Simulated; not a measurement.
## MgO (Periclase, Fm-3m): gap on mesh against volume, fitted and tested on a withheld row

The database entry behind the starting cell differs from later determinations by our own check (about 0.1 % long), so it need not match the best structure at ambient conditions.

System: MgO (Periclase, Fm-3m), 1 O and 1 Mg in the cell. From the study “MgO (Periclase, Fm-3m): zone-centre modes under pressure”.

Method: DFT LDA, scalar-relativistic, plane waves, PAW; PAW set soft_1. Settings shared by all rows: cutoff 420 eV. The PAW files were made for PBE; the program adapts parts of them to the functional of the run, but their partial waves stay those of PBE, an approximation that was not tested in this session. Only the zone centre was solved, so an instability at another wavevector cannot show here.

Each row is one cell with its response, relaxed at fixed volume as far as symmetry leaves anything free; energies are extrapolated to zero smearing, and E0 is that at rest; shape and atoms are relaxed in each cell where symmetry leaves them free.

Computed values, one withheld:

```csv
volume (Å³/atom),gap on mesh (eV)
8.1028,6.175
8.2829,5.924
8.4629,5.684
8.643,5.456
8.823,5.237
8.9131,5.132
9.0031,5.029
9.1832,4.830
9.3632,4.639
9.5433,?
```

Q: Choose a law, fit it, and give the withheld gap on mesh (volume = 9.5433 Å³/atom).

**Law.** While the same band edges bound the gap, it moves smoothly with the deformation; a parabola in u = ln(V/8.9131) holds the slope and its change. In symbols, E_g = c0 + c1 u + c2 u², with gap on mesh in eV.

**Fit.** Least squares on 9 rows gives c0 = 5.1319, c1 = -10.3211 and c2 = 6.53112.

```
volume (Å³/atom)          u  computed     fit  computed − fit
          8.1028  -0.095312     6.175  6.1750          0.0000
          8.2829  -0.073329     5.924  5.9239          0.0001
          8.4629   -0.05183     5.684  5.6844         -0.0004
           8.643  -0.030772     5.456  5.4557          0.0003
           8.823   -0.01016     5.237  5.2374         -0.0004
          8.9131          0     5.132  5.1319          0.0001
          9.0031   0.010047     5.029  5.0289          0.0001
          9.1832   0.029854     4.830  4.8296          0.0004
          9.3632   0.049265     4.639  4.6393         -0.0003
```

The slope at u = 0 is -10.3 eV per unit of ln V, the volume deformation potential of the gap.

**Prediction.** At volume = 9.5433 Å³/atom, u = 0.068317, so the law predicts 4.4573 eV. The computed value is 4.456 eV, 0.0013 below the prediction (under 0.1 % of it). The row lies beyond the fitted rows, so this is an extrapolation. The miss is 4.5 times the rms residual of the fit, 0.0003.

Measured cost of this study's runs, whether or not they are used above (LDA, MgO, 2 atoms, cutoff 420 eV), all on 4 threads of Arm Neoverse V1, shared host:

| run | k-mesh | runs | wall time |
| --- | --- | --- | --- |
| cell relaxation | 10×10×10 | 1 | 2.6 s |
| cell relaxation | 12×12×12 | 1 | 1.1 s |
| DFPT phonons and Raman tensors | 12×12×12 | 1 | 62 s |
| SCF | 12×12×12 | 9 | 0.48 to 0.96 s each |
| DFPT phonons | 12×12×12 | 9 | 4.2 to 5.9 s each |

[Logs are printed without paths, hosts, clocks, repeated set-up lines and the standing remarks that a program may print on its own settings, such as how far it seeks lower states.]

[Hosts, paths, dates, database ids (printed as entryN), source tags and the programs' standing remarks are cut or masked in the printed files.]
